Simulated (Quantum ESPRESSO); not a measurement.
# GaP (F-43m): phonons against volume, part 3 of 8

Which modes of GaP drive its thermal expansion?

What experiment has found for this phase:
- volume expansion coefficient 15.9 1e-6/K, heat capacity C_P per formula unit 44.2 J/mol/K and bulk modulus 88.7 GPa near room temperature (given in “High-Throughput Prediction of Finite-Temperature Properties using the Quasi-Harmonic Approximation”, 2016, arXiv:1603.06924)

Quantum ESPRESSO 7.5; DFT LDA, scalar-relativistic, plane waves, GBRV ultrasoft pseudopotentials.

So far, gap on the k-mesh (eV): step 2 (probe on a coarse mesh) 1.49; step 3 (relaxing cell and atoms, occupations fixed, SCF threshold …) 1.42.

### 4. Ground state at this cell

A tight ground state at this cell gives the energy of this member; its pressure is the stress at this cutoff, which can carry an offset from the finite basis.

Input file scf.in:

```
 &control
    calculation='scf',
    prefix='x',
    outdir='./tmp',
    pseudo_dir='./pseudo',
    tprnfor=.true.,
    tstress=.true.,
 /
 &system
    ibrav=0,
    nat=2,
    ntyp=2,
    ecutwfc=45.0,
    ecutrho=270.0,
    occupations='fixed',
    nbnd=14,
 /
 &electrons
    conv_thr=1.0d-12,
    mixing_beta=0.7,
    electron_maxstep=100,
 /
ATOMIC_SPECIES
 Ga     69.7230  Ga.upf
 P      30.9738  P.upf
CELL_PARAMETERS angstrom
     0.000000000    2.692900382    2.692900382
     2.692900382    0.000000000    2.692900382
     2.692900382    2.692900382    0.000000000
ATOMIC_POSITIONS crystal
 Ga     0.000000000   0.000000000   0.000000000
 P      0.250000000   0.250000000   0.250000000
K_POINTS automatic
 8 8 8 0 0 0
```

Command:

```sh
> OMP_NUM_THREADS=1 mpirun -n 8 pw.x -nk 8 -in scf.in > scf.out
```

What it wrote:

```text
[banner, memory and clock lines left out]
Program PWSCF v.7.5

     Message from routine setup:
     using ibrav=0 with symmetry is DISCOURAGED, use correct ibrav instead

     G-vector sticks info

     bravais-lattice index     =            0
     lattice parameter (alat)  =       7.1967  a.u.
     unit-cell volume          =     263.5648 (a.u.)^3
     number of atoms/cell      =            2
     number of atomic types    =            2
     number of electrons       =        24.00
     number of Kohn-Sham states=           14
     kinetic-energy cutoff     =      45.0000  Ry
     charge density cutoff     =     270.0000  Ry
     scf convergence threshold =      1.0E-12
     mixing beta               =       0.7000
     number of iterations used =            8  plain     mixing
     Exchange-correlation=  SLA  PZ   NOGX NOGC
                           (   1   1   0   0   0   0   0)

     celldm(1)=   7.196712  celldm(2)=   0.000000  celldm(3)=   0.000000
     celldm(4)=   0.000000  celldm(5)=   0.000000  celldm(6)=   0.000000

     crystal axes: (cart. coord. in units of alat)
               a(1) = (   0.000000   0.707107   0.707107 )
               a(2) = (   0.707107   0.000000   0.707107 )
               a(3) = (   0.707107   0.707107   0.000000 )

     reciprocal axes: (cart. coord. in units 2 pi/alat)
               b(1) = ( -0.707107  0.707107  0.707107 )
               b(2) = (  0.707107 -0.707107  0.707107 )
               b(3) = (  0.707107  0.707107 -0.707107 )

     PseudoPot. # 1 for Ga read from file:
     ./pseudo/Ga.upf
     Pseudo is Ultrasoft + core correction, Zval = 19.0
     Using radial grid of  871 points,  6 beta functions with:
                l(1) =   0
                l(2) =   0
                l(3) =   1
                l(4) =   1
                l(5) =   2
                l(6) =   2
     Q(r) pseudized with  8 coefficients,  rinner =    1.250   1.250   1.250
                                                       1.250   1.250

     PseudoPot. # 2 for P  read from file:
     ./pseudo/P.upf
     Pseudo is Ultrasoft + core correction, Zval =  5.0
     Using radial grid of  903 points,  6 beta functions with:
                l(1) =   0
                l(2) =   0
                l(3) =   1
                l(4) =   1
                l(5) =   2
                l(6) =   2
     Q(r) pseudized with  8 coefficients,  rinner =    1.300   1.300   1.300
                                                       1.300   1.300

     atomic species   valence    mass     pseudopotential
     Ga               19.00    69.72300     Ga( 1.00)
     P                 5.00    30.97380     P ( 1.00)

     24 Sym. Ops. (no inversion) found

   Cartesian axes

     site n.     atom                  positions (alat units)
         1        Ga     tau(   1) = (   0.0000000   0.0000000   0.0000000  )
         2        P      tau(   2) = (   0.3535534   0.3535534   0.3535534  )

     number of k points=    29
                       cart. coord. in units 2pi/alat
        k(    1) = (   0.0000000   0.0000000   0.0000000), wk =   0.0039062
        k(    2) = (   0.0883883   0.0883883  -0.0883883), wk =   0.0312500
        k(    3) = (   0.1767767   0.1767767  -0.1767767), wk =   0.0312500
        k(    4) = (   0.2651650   0.2651650  -0.2651650), wk =   0.0312500
        k(    5) = (  -0.3535534  -0.3535534   0.3535534), wk =   0.0156250
        k(    6) = (   0.1767767   0.0000000   0.0000000), wk =   0.0234375
        k(    7) = (   0.2651650   0.0883883  -0.0883883), wk =   0.0937500
        k(    8) = (   0.3535534   0.1767767  -0.1767767), wk =   0.0937500
        k(    9) = (  -0.2651650  -0.4419417   0.4419417), wk =   0.0937500
        k(   10) = (  -0.1767767  -0.3535534   0.3535534), wk =   0.0937500
        k(   11) = (  -0.0883883  -0.2651650   0.2651650), wk =   0.0937500
        k(   12) = (   0.0000000  -0.1767767   0.1767767), wk =   0.0468750
        k(   13) = (   0.3535534   0.0000000   0.0000000), wk =   0.0234375
        k(   14) = (   0.4419417   0.0883883  -0.0883883), wk =   0.0937500
        k(   15) = (  -0.1767767  -0.5303301   0.5303301), wk =   0.0937500
        k(   16) = (  -0.0883883  -0.4419417   0.4419417), wk =   0.0937500
[...]
k(   22) = (   0.3535534   0.1767767   0.0000000), wk =   0.0937500
        k(   23) = (  -0.2651650  -0.4419417   0.6187184), wk =   0.1875000
        k(   24) = (  -0.1767767  -0.3535534   0.5303301), wk =   0.0937500
        k(   25) = (  -0.1767767  -0.5303301   0.7071068), wk =   0.0937500
        k(   26) = (  -0.0883883  -0.4419417   0.6187184), wk =   0.1875000
        k(   27) = (   0.0000000  -0.3535534   0.5303301), wk =   0.0937500
        k(   28) = (  -0.7071068   0.1767767  -0.0000000), wk =   0.0468750
        k(   29) = (  -0.7071068   0.3535534   0.0000000), wk =   0.0234375

     Dense  grid:    19795 G-vectors     FFT dimensions: (  40,  40,  40)

     Smooth grid:    10849 G-vectors     FFT dimensions: (  32,  32,  32)

     Initial potential from superposition of free atoms

     starting charge      22.9999, renormalised to      24.0000
     Starting wfcs are   16 randomized atomic wfcs

     per-process dynamical memory:    25.5 Mb

     Self-consistent Calculation

     iteration #  1     ecut=    45.00 Ry     beta= 0.70
     Davidson diagonalization with overlap
     ethr =  1.00E-02,  avg # of iterations =  3.2

     total energy              =    -425.92193310 Ry
     estimated scf accuracy    <       7.06134001 Ry

     iteration #  2     ecut=    45.00 Ry     beta= 0.70
     Davidson diagonalization with overlap
     ethr =  1.00E-02,  avg # of iterations =  3.1

     total energy              =    -429.84374649 Ry
     estimated scf accuracy    <       7.11256273 Ry

     iteration #  3     ecut=    45.00 Ry     beta= 0.70
     Davidson diagonalization with overlap
     ethr =  1.00E-02,  avg # of iterations =  2.3

     total energy              =    -430.60965892 Ry
     estimated scf accuracy    <       0.48550526 Ry

     iteration #  4     ecut=    45.00 Ry     beta= 0.70
     Davidson diagonalization with overlap
     ethr =  2.02E-03,  avg # of iterations =  2.0

     total energy              =    -430.56948189 Ry
     estimated scf accuracy    <       0.13247281 Ry

     iteration #  5     ecut=    45.00 Ry     beta= 0.70
     Davidson diagonalization with overlap
     ethr =  5.52E-04,  avg # of iterations =  2.0

     total energy              =    -430.59388318 Ry
     estimated scf accuracy    <       0.00227539 Ry

     iteration #  6     ecut=    45.00 Ry     beta= 0.70
     Davidson diagonalization with overlap
[...]
estimated scf accuracy    <       0.00002433 Ry

     iteration #  9     ecut=    45.00 Ry     beta= 0.70
     Davidson diagonalization with overlap
     ethr =  1.01E-07,  avg # of iterations =  2.3

     total energy              =    -430.59500285 Ry
     estimated scf accuracy    <       0.00000067 Ry

     iteration # 10     ecut=    45.00 Ry     beta= 0.70
     Davidson diagonalization with overlap
     ethr =  2.78E-09,  avg # of iterations =  5.8

     total energy              =    -430.59500360 Ry
     estimated scf accuracy    <       0.00000006 Ry

     iteration # 11     ecut=    45.00 Ry     beta= 0.70
     Davidson diagonalization with overlap
     ethr =  2.52E-10,  avg # of iterations =  4.2

     total energy              =    -430.59500363 Ry
     estimated scf accuracy    <          1.7E-09 Ry

     iteration # 12     ecut=    45.00 Ry     beta= 0.70
     Davidson diagonalization with overlap
     ethr =  7.20E-12,  avg # of iterations =  5.9

     total energy              =    -430.59500364 Ry
     estimated scf accuracy    <          1.1E-09 Ry

     iteration # 13     ecut=    45.00 Ry     beta= 0.70
     Davidson diagonalization with overlap
     ethr =  4.39E-12,  avg # of iterations =  2.0

     total energy              =    -430.59500364 Ry
     estimated scf accuracy    <          3.5E-11 Ry

     iteration # 14     ecut=    45.00 Ry     beta= 0.70
     Davidson diagonalization with overlap
     ethr =  1.45E-13,  avg # of iterations =  6.3

     total energy              =    -430.59500364 Ry
     estimated scf accuracy    <          1.3E-11 Ry

     iteration # 15     ecut=    45.00 Ry     beta= 0.70
     Davidson diagonalization with overlap
     ethr =  1.00E-13,  avg # of iterations =  2.0

     End of self-consistent calculation

          k = 0.0000 0.0000 0.0000 (  1363 PWs)   bands (ev):

   -85.7815 -85.7815 -85.7815  -6.7136  -6.7136  -6.7136  -6.6016  -6.6016
    -4.8369   7.9637   7.9637   7.9637   9.8629  11.7412

          k = 0.0884 0.0884-0.0884 (  1357 PWs)   bands (ev):

   -85.7816 -85.7816 -85.7812  -6.7294  -6.7083  -6.7083  -6.6017  -6.6017
    -4.6236   6.2804   7.7161   7.7161  10.4320  12.1101

          k = 0.1768 0.1768-0.1768 (  1345 PWs)   bands (ev):

   -85.7813 -85.7813 -85.7812  -6.7637  -6.6969  -6.6969  -6.6003  -6.6003
    -4.0183   3.9463   7.2571   7.2571  10.0722  12.6303

          k = 0.2652 0.2652-0.2652 (  1350 PWs)   bands (ev):

   -85.7815 -85.7815 -85.7810  -6.7939  -6.6884  -6.6884  -6.5960  -6.5960
    -3.1640   1.9639   6.9060   6.9060   9.7025  12.6602

          k =-0.3536-0.3536 0.3536 (  1350 PWs)   bands (ev):

   -85.7813 -85.7813 -85.7812  -6.8056  -6.6857  -6.6857  -6.5933  -6.5933
    -2.6258   1.0387   6.7803   6.7803   9.5709  12.5803

          k = 0.1768 0.0000 0.0000 (  1355 PWs)   bands (ev):

   -85.7814 -85.7814 -85.7813  -6.7393  -6.7032  -6.7032  -6.6064  -6.5980
    -4.5531   6.3899   7.2660   7.2660  10.9064  11.4251

          k = 0.2652 0.0884-0.0884 (  1344 PWs)   bands (ev):

   -85.7814 -85.7812 -85.7812  -6.7659  -6.6937  -6.6913  -6.6101  -6.5946
    -4.0779   4.5862   6.7522   6.7881  10.8329  11.8432

          k = 0.3536 0.1768-0.1768 (  1339 PWs)   bands (ev):

   -85.7813 -85.7813 -85.7810  -6.7922  -6.6863  -6.6815  -6.6082  -6.5915
    -3.2887   2.5884   6.1850   6.4505  10.6410  12.3091

          k =-0.2652-0.4419 0.4419 (  1344 PWs)   bands (ev):

   -85.7814 -85.7812 -85.7811  -6.8064  -6.6832  -6.6782  -6.6013  -6.5919
    -2.5458   1.2522   5.7317   6.4473  10.4989  12.3298

          k =-0.1768-0.3536 0.3536 (  1359 PWs)   bands (ev):

   -85.7815 -85.7814 -85.7813  -6.8020  -6.6837  -6.6809  -6.5981  -6.5965
    -2.7413   1.5736   5.5666   6.7328  10.5817  12.5153

          k =-0.0884-0.2652 0.2652 (  1348 PWs)   bands (ev):

   -85.7815 -85.7813 -85.7811  -6.7806  -6.6899  -6.6882  -6.6044  -6.5965
    -3.5778   3.2219   5.7686   7.2177  10.8643  12.8034

          k = 0.0000-0.1768 0.1768 (  1349 PWs)   bands (ev):

   -85.7815 -85.7813 -85.7812  -6.7514  -6.7021  -6.6976  -6.6050  -6.5986
    -4.2794   5.1130   6.5124   7.6780  11.0142  12.1722

          k = 0.3536 0.0000 0.0000 (  1331 PWs)   bands (ev):

   -85.7811 -85.7811 -85.7811  -6.7889  -6.6777  -6.6777  -6.6207  -6.5893
    -3.7449   4.2064   6.1744   6.1744   9.9676  11.6082

          k = 0.4419 0.0884-0.0884 (  1339 PWs)   bands (ev):

   -85.7812 -85.7812 -85.7811  -6.8089  -6.6687  -6.6655  -6.6248  -6.5857
    -3.0731   2.8626   5.4076   5.8265  10.1196  11.5141

          k =-0.1768-0.5303 0.5303 (  1340 PWs)   bands (ev):

   -85.7812 -85.7812 -85.7811  -6.8167  -6.6702  -6.6608  -6.6192  -6.5874
    -2.2923   1.6073   4.5352   5.8116  10.2672  12.8609

          k =-0.0884-0.4419 0.4419 (  1339 PWs)   bands (ev):

   -85.7812 -85.7811 -85.7811  -6.8120  -6.6756  -6.6642  -6.6088  -6.5956
    -2.1464   1.4208   4.0736   6.1303  10.5572  13.6109

          k = 0.0000-0.3536 0.3536 (  1340 PWs)   bands (ev):

[...]
k = 0.5303-0.0000 0.0000 (  1359 PWs)   bands (ev):

[...]
k =-0.0884-0.6187 0.6187 (  1343 PWs)   bands (ev):

[...]
k = 0.0000-0.5303 0.5303 (  1334 PWs)   bands (ev):

[...]
k =-0.7071 0.0000 0.0000 (  1362 PWs)   bands (ev):

[...]
k = 0.3536 0.1768 0.0000 (  1343 PWs)   bands (ev):

   -85.7814 -85.7812 -85.7811  -6.7887  -6.6836  -6.6790  -6.6144  -6.5914
[...]
k =-0.2652-0.4419 0.6187 (  1346 PWs)   bands (ev):

   -85.7814 -85.7812 -85.7811  -6.8053  -6.6797  -6.6687  -6.6121  -6.5916
[...]
k =-0.1768-0.3536 0.5303 (  1356 PWs)   bands (ev):

   -85.7815 -85.7813 -85.7813  -6.8114  -6.6792  -6.6651  -6.6080  -6.5935
[...]
k =-0.1768-0.5303 0.7071 (  1339 PWs)   bands (ev):

   -85.7812 -85.7812 -85.7811  -6.8213  -6.6640  -6.6541  -6.6271  -6.5848
    -2.3827   1.9523   4.7113   5.3157  10.6537  11.3209

          k =-0.0884-0.4419 0.6187 (  1342 PWs)   bands (ev):

   -85.7813 -85.7812 -85.7810  -6.8216  -6.6689  -6.6503  -6.6209  -6.5897
    -1.7968   1.2943   4.0193   5.1186  11.0697  12.8021

          k = 0.0000-0.3536 0.5303 (  1342 PWs)   bands (ev):

   -85.7814 -85.7811 -85.7811  -6.8148  -6.6753  -6.6553  -6.6142  -6.5943
    -2.0008   1.5147   3.8569   5.4963  11.4988  13.4158

          k =-0.7071 0.1768-0.0000 (  1350 PWs)   bands (ev):

   -85.7813 -85.7813 -85.7813  -6.8336  -6.6543  -6.6458  -6.6305  -6.5830
    -1.6017   1.0392   4.6106   4.6763  10.5623  10.7863

          k =-0.7071 0.3536 0.0000 (  1348 PWs)   bands (ev):

   -85.7813 -85.7812 -85.7812  -6.8218  -6.6706  -6.6464  -6.6196  -6.5919
    -1.5459   1.1566   4.1719   4.3143  12.5627  12.8764

     highest occupied, lowest unoccupied level (ev):     7.9637    9.3892

!    total energy              =    -430.59500364 Ry
     estimated scf accuracy    <          2.5E-13 Ry

     The total energy is the sum of the following terms:
     one-electron contribution =    -392.85029804 Ry
     hartree contribution      =     204.84008922 Ry
     xc contribution           =     -53.72809983 Ry
     ewald contribution        =    -188.85669499 Ry

     convergence has been achieved in  15 iterations

     Forces acting on atoms (cartesian axes, Ry/au):

     atom    1 type  1   force =    -0.00000000   -0.00000000    0.00000000
     atom    2 type  2   force =    -0.00000000    0.00000000   -0.00000000

     Total force =     0.000000     Total SCF correction =     0.000000

     Computing stress (Cartesian axis) and pressure

          total   stress  (Ry/bohr**3)                   (kbar)     P=       -0.95
  -0.00000647   0.00000000  -0.00000000           -0.95        0.00       -0.00
  -0.00000000  -0.00000647  -0.00000000           -0.00       -0.95       -0.00
  -0.00000000  -0.00000000  -0.00000647           -0.00       -0.00       -0.95

     XML data file, charge density, pseudopotentials, collected wavefunctions
```

Wall time 3 s (8 MPI ranks of Arm Neoverse V2, shared host).

This step gave:

* pressure: -0.09500 GPa
* gap on the k-mesh: 1.426 eV

On a basis chosen for the relaxed cell the pressure is -0.095 GPa, small enough for phonons.

(Part 3 of 8 ends here.)

[Logs are printed without paths, hosts, clocks, repeated set-up lines and the standing remarks that a program may print on its own settings, such as how far it seeks lower states.]

[Hosts, paths, dates, database ids (printed as entryN), source tags and the programs' standing remarks are cut or masked in the printed files.]

[A step with changed settings may run another functional than the one named; its input shows which.]

[Of the runs on displaced cells, only some may be shown.]
